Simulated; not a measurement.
## Cd_i (6-fold void) (+2) in a 72-atom cell of CdS (P6_3mc)

Wanted: the geometry of Cd_i (6-fold void) at charge +2 in CdS (P6_3mc), and the states that it brings. We take a cell of 72 host atoms with 1 Cd put in.

Main program and level: unnamed code; plane-wave PAW DFT, r2SCAN; relaxation and single points of a defect supercell at fixed charge in a uniform background.

## 1. Starting point

The cell holds 73 atoms: 37 Cd and 36 S. Its edges and angles: a = 12.492 Å, b = 12.492 Å, c = 13.535 Å, α = 90.0°, β = 90.0°, γ = 120.0°. It derives from CdS (space group P6_3mc). Nearest the centre at fractional (0.279, 0.721, 0.094): Cd73 at 0.00 Å, S23 at 2.44 Å, Cd17 at 2.44 Å, Cd10 at 2.44 Å, Cd42 at 2.44 Å, S12 at 2.44 Å, S44 at 2.44 Å, S15 at 3.80 Å. The cell carries charge +2.

Structure file:

```xyz
73
Lattice="12.4917 0.0000 0.0000 -6.2458 10.8181 0.0000 0.0000 0.0000 13.5350" Properties=species:S:1:pos:R:3 pbc="T T T"
Cd    2.0819    1.2020    3.3845
Cd    0.0000    2.4040    0.0007
S     2.0819    1.2020    5.9344
S     0.0000    2.4040    2.5506
Cd    2.0819    1.2020   10.1520
Cd    0.0000    2.4040    6.7682
S     2.0819    1.2020   12.7019
S     0.0000    2.4040    9.3181
Cd    0.0000    4.8080    3.3845
Cd   -2.0819    6.0101    0.0007
S     0.0000    4.8080    5.9344
S    -2.0819    6.0101    2.5506
Cd    0.0000    4.8080   10.1520
Cd   -2.0819    6.0101    6.7682
S     0.0000    4.8080   12.7019
S    -2.0819    6.0101    9.3181
Cd   -2.0819    8.4141    3.3845
Cd   -4.1639    9.6161    0.0007
S    -2.0819    8.4141    5.9344
S    -4.1639    9.6161    2.5506
Cd   -2.0819    8.4141   10.1520
Cd   -4.1639    9.6161    6.7682
S    -2.0819    8.4141   12.7019
S    -4.1639    9.6161    9.3181
Cd    6.2458    1.2020    3.3845
Cd    4.1639    2.4040    0.0007
S     6.2458    1.2020    5.9344
S     4.1639    2.4040    2.5506
Cd    6.2458    1.2020   10.1520
Cd    4.1639    2.4040    6.7682
S     6.2458    1.2020   12.7019
S     4.1639    2.4040    9.3181
Cd    4.1639    4.8080    3.3845
Cd    2.0819    6.0101    0.0007
S     4.1639    4.8080    5.9344
S     2.0819    6.0101    2.5506
Cd    4.1639    4.8080   10.1520
Cd    2.0819    6.0101    6.7682
S     4.1639    4.8080   12.7019
S     2.0819    6.0101    9.3181
Cd    2.0819    8.4141    3.3845
Cd    0.0000    9.6161    0.0007
S     2.0819    8.4141    5.9344
S     0.0000    9.6161    2.5506
Cd    2.0819    8.4141   10.1520
Cd    0.0000    9.6161    6.7682
S     2.0819    8.4141   12.7019
S     0.0000    9.6161    9.3181
Cd   10.4097    1.2020    3.3845
Cd    8.3278    2.4040    0.0007
S    10.4097    1.2020    5.9344
S     8.3278    2.4040    2.5506
Cd   10.4097    1.2020   10.1520
Cd    8.3278    2.4040    6.7682
S    10.4097    1.2020   12.7019
S     8.3278    2.4040    9.3181
Cd    8.3278    4.8080    3.3845
Cd    6.2458    6.0101    0.0007
S     8.3278    4.8080    5.9344
S     6.2458    6.0101    2.5506
Cd    8.3278    4.8080   10.1520
Cd    6.2458    6.0101    6.7682
S     8.3278    4.8080   12.7019
S     6.2458    6.0101    9.3181
Cd    6.2458    8.4141    3.3845
Cd    4.1639    9.6161    0.0007
S     6.2458    8.4141    5.9344
S     4.1639    9.6161    2.5506
Cd    6.2458    8.4141   10.1520
Cd    4.1639    9.6161    6.7682
S     6.2458    8.4141   12.7019
S     4.1639    9.6161    9.3181
Cd   -1.0196    7.8007    1.2757
```

Known beforehand: the electronic dielectric constant, (6.29, 6.29, 6.38), and the static one, (9.82, 9.82, 10.49), computed on the host (DFPT, PBEsol, on the r2SCAN cell), and a cell off the functional's own equilibrium shifts the ionic part.

The cell's shortest repeat is 12.5 Å.

## 2. Relaxing the atoms, r2SCAN

Random displacements of about 0.05 Å break the site symmetry at the start, so that the relaxation can reach a distorted minimum if there is one. Forces are taken at one point at (¼, ¼, ¼). The cell holds 2 electrons fewer than the neutral one, with a uniform background that keeps it neutral on the whole.

File qp2.relax/input.yaml:

```yaml
crystal:
  lattice:
    - [4.16389271, -3.0e-08, 0.0]
    - [-2.08194633, 3.60603688, 0.0]
    - [0.0, 0.0, 6.76750797]
  atoms:
    - { symbol: Cd, position: [0.66666667, 0.33333333, 0.50010522] }
    - { symbol: Cd, position: [0.33333333, 0.66666667, 0.00010522] }
    - { symbol: S, position: [0.66666667, 0.33333333, 0.87689478] }
    - { symbol: S, position: [0.33333333, 0.66666667, 0.37689478] }
  supercell: [3, 3, 2]
  defects:
    - { interstitial: { symbol: Cd, position: [0.278919, 0.721081, 0.09425] } }
total_charge: 2
basis:
  ecutwfc: 500
  xc_grid: 2
hamiltonian:
  xc: r2scan
  pseudopotentials: { kind: paw, paw: { folder: soft_1 } }
kpoints:
  mp_grid: { grid: [1, 1, 1], shift: [0.25, 0.25, 0.25] }
scf:
  occupations: { method: fixed }
  max_iter: 60
output:
  forces: true
  charged_corrections: { epsilon: [6.29, 6.29, 6.38], static_epsilon: [9.82, 9.82, 10.49] }
relax:
  f_tol: 0.02
  max_steps: 80
  random_displacement: { amplitude: 0.05, seed: 5928 }
checkpoint:
  write: "../qp2.relax.run"
  compress: false
  write_wavefunctions: true
  write_every: 100000
```

Run with:

```
> dft run input.yaml --threads 32 --pin off --max-ram 56524MiB --backend cuda --events-out ev --progress --plain --runs-dir out --max-vram 78GiB
```

Numbers of over 12 decimals in the logs are rounded to 6 here.

What it wrote:

```text
[... repeated set-up lines and file paths are left out, and long positions are rounded to six places ...]
Engine: dft, aarch64-unknown-linux-gnu
Pseudopotentials: kind: paw
Pseudopotential: Cd, paw, valence charge 20, recommended cutoff 500 eV (meta_gga), soft_1/Cd.paw
Pseudopotential: S, paw, valence charge 6, recommended cutoff 500 eV (meta_gga), soft_1/S.paw
Functional definition: r2SCAN
  parameter k0 = 0.174
  parameter k1 = 0.065
  parameter a1 = 4.9479
  exchange = r2scan_x(k0 = k0, k1 = k1, a1 = a1)
  correlation = r2scan_c
[...]
Crystal: 73 atoms, lattice volume = 1829.073 Å³
Basis set: ecut = 500 eV, 46549 PW (Γ), exchange–correlation on 192×192×200 points (8 copies of the dense FFT grid, shifted against one another)
Bands: 573, of which v1, the nominal top of the filled ones, is band 477 counted from 1 (476 counted from 0)
Symmetry: 1 space group operations
k-points: 1
Non-local potential: Cd, projectors of the file, l = 0: 3, l = 1: 2, l = 2: 2, l = 3: 1
Non-local potential: S, projectors of the file, l = 0: 2, l = 1: 2, l = 2: 1
PAW form: soft (Blöchl's): semilocal exchange-correlation on the pseudo side does not see the compensation charge
PAW frozen core: Cd, regenerated for the run's functional (the file was generated under x = pbe(κ = 0.804, μ = 0.219515), c = pbe(β = 0.066725))
PAW frozen core: S, regenerated for the run's functional (the file was generated under x = pbe(κ = 0.804, μ = 0.219515), c = pbe(β = 0.066725))
PAW one-centre angular grid: Cd, 590 points (default); XC on 160 Gauss nodes
PAW one-centre angular grid: S, 302 points (default); XC on 160 Gauss nodes
Initial density: superposition of atomic densities (chi_scale 0.1, normalization cell, long waves kept (reshape's long-wave potential 0.16 eV rms))
Initial wavefunctions: pseudopotential atomic-orbital guess
[...]
Functional: x = r2scan, c = r2scan; τ floored in thin density (d = 2e-4 eV/Å³)
iter 1 solved again at ethr=2.02e-3 eV; its pass at ethr=3.10e-3 eV (dr2=1.93e1 eV) is discarded
SCF iter   1: F=—  HF=-338606.050168 eV  |F-HF|=—  |Δ(HF+E_count)|=         —  Δρ=3.63e-2  dr2=1.94e1  dr2_τ=4.66e-1  ethr=2.02e-3  ⟨swp⟩=1.0  Hψ=2498  notcnv=0  defer=91
preconditioner: auto → Resta (q_TF=auto, 2.448 Å⁻¹)  ε∞=4.2  [insulator: Δε(μ)=1.980 eV  Ē_g=12.443 eV  n_scr=454 (ndim 8)  ℏωp=22.3 eV  f_vac=0.079  ε∞_Penn≈4.2]
SCF iter   2: F=—  HF=-338603.484392 eV  |F-HF|=—  |Δ(HF+E_count)|=    2.57e0  Δρ=1.60e-2  dr2=3.90e0  dr2_τ=4.21e-1  ethr=2.02e-3  ⟨swp⟩=3.0  Hψ=774  notcnv=0  defer=94
[...]
SCF iter   8: F=-338604.401885 eV  HF=-338604.401885 eV  |F-HF|=6.30e-7  |Δ(HF+E_count)|=   7.40e-6  Δρ=9.58e-6  dr2=1.84e-6  dr2_τ=1.12e-7  ethr=1.05e-9  ⟨swp⟩=5.0  Hψ=1865  notcnv=0
SCF 1 converged in 8 iterations: F = -338604.401885 eV  dr2 = 1.84e-6
  greatest PAW one-centre occupation: 1.002 electrons in one spin orbital (limit 2), on the Cd atom at site 72 (counted from 0), in its partial waves of l = 0
relax step   1: F+E_penalty+E_count = -338604.40188546 eV  Δ(F+E_penalty+E_count) = +0.000e0 eV  max|allowed force component| = 3.826e0 eV/Å  Δτ_max = 0.0000 Å  (8 SCF iters, dr2 threshold 1.00e-5 eV, accepted)
[... the SCF cycles and remarks between the steps are left out from here to the last step ...]
relax step   2: F+E_penalty+E_count = -338606.48370983 eV  Δ(F+E_penalty+E_count) = -2.082e0 eV  max|allowed force component| = 1.246e0 eV/Å  Δτ_max = 0.1949 Å  (6 SCF iters, dr2 threshold 1.00e-4 eV, accepted)
relax step   3: F+E_penalty+E_count = -338607.35275083 eV  Δ(F+E_penalty+E_count) = -8.690e-1 eV  max|allowed force component| = 4.627e-1 eV/Å  Δτ_max = 0.1984 Å  (6 SCF iters, dr2 threshold 9.70e-5 eV, accepted)
relax step   4: F+E_penalty+E_count = -338607.49787850 eV  Δ(F+E_penalty+E_count) = -1.451e-1 eV  max|allowed force component| = 3.404e-1 eV/Å  Δτ_max = 0.1946 Å  (6 SCF iters, dr2 threshold 2.27e-5 eV, accepted)
relax step   5: F+E_penalty+E_count = -338607.60937486 eV  Δ(F+E_penalty+E_count) = -1.115e-1 eV  max|allowed force component| = 3.187e-1 eV/Å  Δτ_max = 0.2000 Å  (7 SCF iters, dr2 threshold 1.60e-5 eV, accepted)
relax step   6: F+E_penalty+E_count = -338607.71540415 eV  Δ(F+E_penalty+E_count) = -1.060e-1 eV  max|allowed force component| = 1.526e-1 eV/Å  Δτ_max = 0.1941 Å  (6 SCF iters, dr2 threshold 5.50e-5 eV, accepted)
relax step   7: F+E_penalty+E_count = -338607.79055014 eV  Δ(F+E_penalty+E_count) = -7.515e-2 eV  max|allowed force component| = 4.422e-2 eV/Å  Δτ_max = 0.2000 Å  (7 SCF iters, dr2 threshold 5.35e-6 eV, accepted)
relax step   8: F+E_penalty+E_count = -338607.78614291 eV  Δ(F+E_penalty+E_count) = +4.407e-3 eV  max|allowed force component| = 1.467e-1 eV/Å  Δτ_max = 0.1249 Å  (9 SCF iters, rejected (line search))
relax step   9: F+E_penalty+E_count = -338607.79924403 eV  Δ(F+E_penalty+E_count) = -8.694e-3 eV  max|allowed force component| = 2.987e-2 eV/Å  Δτ_max = 0.0605 Å  (8 SCF iters, accepted)
relax step  10: F+E_penalty+E_count = -338607.79954419 eV  Δ(F+E_penalty+E_count) = -3.002e-4 eV  max|allowed force component| = 5.945e-2 eV/Å  Δτ_max = 0.0726 Å  (8 SCF iters, accepted)
relax step  11: F+E_penalty+E_count = -338607.80317893 eV  Δ(F+E_penalty+E_count) = -3.635e-3 eV  max|allowed force component| = 1.302e-2 eV/Å  Δτ_max = 0.0237 Å  (6 SCF iters, dr2 threshold 1.61e-6 eV, accepted)
[...]
relax step  12: F+E_penalty+E_count = -338607.80317900 eV  Δ(F+E_penalty+E_count) = -6.863e-8 eV  max|allowed force component| = 1.303e-2 eV/Å  Δτ_max = 0.0000 Å  (2 SCF iters, accepted)
[...]
SCF converged after 2 iterations
[...]
- { symbol: Cd, position: [0.216587, 0.783942, 0.260176] }
    - { symbol: Cd, position: [0.109311, 0.891145, 0.000222] }
    - { symbol: S, position: [0.221224, 0.779306, 0.444387] }
    - { symbol: S, position: [0.109920, 0.890514, 0.188404] }
    - { symbol: Cd, position: [0.221698, 0.778750, 0.751259] }
    - { symbol: Cd, position: [0.109203, 0.891212, 0.504064] }
    - { symbol: S, position: [0.223634, 0.776873, 0.943903] }
    - { symbol: S, position: [0.110835, 0.889583, 0.692251] }
    - { symbol: Cd, position: [0.557430, 0.115067, 0.249753] }
    - { symbol: Cd, position: [0.438744, 0.221103, 0.001603] }
    - { symbol: S, position: [0.553596, 0.110317, 0.436435] }
    - { symbol: S, position: [0.441874, 0.221444, 0.188902] }
    - { symbol: Cd, position: [0.557166, 0.115285, 0.742747] }
    - { symbol: Cd, position: [0.442803, 0.223288, 0.496297] }
    - { symbol: S, position: [0.561673, 0.125766, 0.932808] }
    - { symbol: S, position: [0.442225, 0.221908, 0.684535] }
    - { symbol: Cd, position: [0.557891, 0.442515, 0.250351] }
    - { symbol: Cd, position: [0.455465, 0.544784, -0.011659] }
    - { symbol: S, position: [0.553642, 0.446779, 0.436835] }
    - { symbol: S, position: [0.440897, 0.559450, 0.185557] }
    - { symbol: Cd, position: [0.557324, 0.443104, 0.742299] }
    - { symbol: Cd, position: [0.443822, 0.556609, 0.504507] }
    - { symbol: S, position: [0.561808, 0.438507, 0.932470] }
    - { symbol: S, position: [0.444136, 0.556274, 0.692982] }
    - { symbol: Cd, position: [0.566105, 0.782774, 0.260301] }
    - { symbol: Cd, position: [0.453254, 0.913120, -0.010956] }
    - { symbol: S, position: [0.554673, 0.779065, 0.444439] }
    - { symbol: S, position: [0.440143, 0.881566, 0.185406] }
    - { symbol: Cd, position: [0.554477, 0.778245, 0.751937] }
    - { symbol: Cd, position: [0.443838, 0.891294, 0.504170] }
    - { symbol: S, position: [0.547492, 0.775613, 0.945058] }
    - { symbol: S, position: [0.443825, 0.889769, 0.692589] }
    - { symbol: Cd, position: [0.889922, 0.110409, 0.253618] }
    - { symbol: Cd, position: [0.779222, 0.221203, 0.001576] }
    - { symbol: S, position: [0.888789, 0.111627, 0.440500] }
    - { symbol: S, position: [0.778731, 0.221739, 0.188860] }
    - { symbol: Cd, position: [0.888252, 0.112093, 0.749613] }
    - { symbol: Cd, position: [0.776953, 0.223630, 0.496204] }
    - { symbol: S, position: [0.888638, 0.111707, 0.938647] }
    - { symbol: S, position: [0.778217, 0.222220, 0.684537] }
    - { symbol: Cd, position: [0.885455, 0.443067, 0.249690] }
    - { symbol: Cd, position: [0.779243, 0.561632, 0.001573] }
    - { symbol: S, position: [0.890209, 0.446946, 0.436398] }
    - { symbol: S, position: [0.778933, 0.558511, 0.188880] }
    - { symbol: Cd, position: [0.885162, 0.443240, 0.742814] }
    - { symbol: Cd, position: [0.777154, 0.557626, 0.496316] }
    - { symbol: S, position: [0.874744, 0.438788, 0.932877] }
    - { symbol: S, position: [0.778522, 0.558174, 0.684550] }
    - { symbol: Cd, position: [0.889832, 0.780516, 0.253282] }
    - { symbol: Cd, position: [0.776140, 0.890366, 0.000483] }
    - { symbol: S, position: [0.888622, 0.780837, 0.440269] }
    - { symbol: S, position: [0.778956, 0.890430, 0.188559] }
    - { symbol: Cd, position: [0.888047, 0.777769, 0.749668] }
    - { symbol: Cd, position: [0.777871, 0.891097, 0.504563] }
    - { symbol: S, position: [0.887937, 0.780157, 0.938628] }
    - { symbol: S, position: [0.775864, 0.889107, 0.692757] }
    - { symbol: Cd, position: [0.333688, 0.666879, 0.090356] }
```

The job ended after 20 s (1 × NVIDIA GB200 with 32 threads of Arm Neoverse V2, shared host; peak memory 2.9 GiB; 47 s of CPU time).

Relaxation path:

```
step  energy less that of the first step (eV)  largest force component (eV/Å)
   1                                   0.0000                          3.8260
   2                                  -2.0818                          1.2459
   3                                  -2.9509                          0.4627
   4                                  -3.0960                          0.3404
   5                                  -3.2075                          0.3187
   6                                  -3.3135                          0.1526
   7                                  -3.3887                          0.0442
   8                                  -3.3843                          0.1467
   9                                  -3.3974                          0.0299
  10                                  -3.3977                          0.0595
  11                                  -3.4013                          0.0130
  12                                  -3.4013                          0.0130
```

Relaxation step 8 was tried and not accepted.

The atoms that moved most (Å, from the sites as typed, ahead of the random displacement, the mean shift of all atoms taken out):

```
atom      dx      dy      dz  length
Cd73   1.023  -0.590  -0.058   1.183
Cd42  -0.041   0.259  -0.155   0.304
Cd10  -0.243  -0.093  -0.155   0.303
Cd34   0.206  -0.120  -0.164   0.289
Cd17  -0.108   0.063   0.131   0.182
 S31  -0.014   0.155  -0.082   0.176
Cd41   0.101   0.051   0.133   0.175
 Cd9   0.006  -0.113   0.133   0.175
```

The largest force component ends at 0.0130 eV/Å, within the tolerance of 0.02 eV/Å. The energy fell by 3.40 eV, counted from the randomly displaced start.

Neighbours of Cd73 at the end:

```
atom  distance (Å)
 S12         2.655
 S44         2.655
 S36         2.656
Cd34         2.978
Cd42         2.996
Cd10         2.997
 S47         3.036
 S15         3.039
 S23         3.098
```

[end of part 1 of 2]

[Logs are printed without paths, hosts, clocks, repeated set-up lines and the standing remarks that a program may print on its own settings, such as how far it seeks lower states.]

[Hosts, paths, dates, database ids (printed as entryN), source tags and the programs' standing remarks are cut or masked in the printed files.]

[A defect's name tells the site on which it was built; relaxed atoms can leave that site.]

[For some hosts the program warned that the k-mesh of the response run may be too coarse for force constants and the static dielectric constant; such warnings are not shown here.]
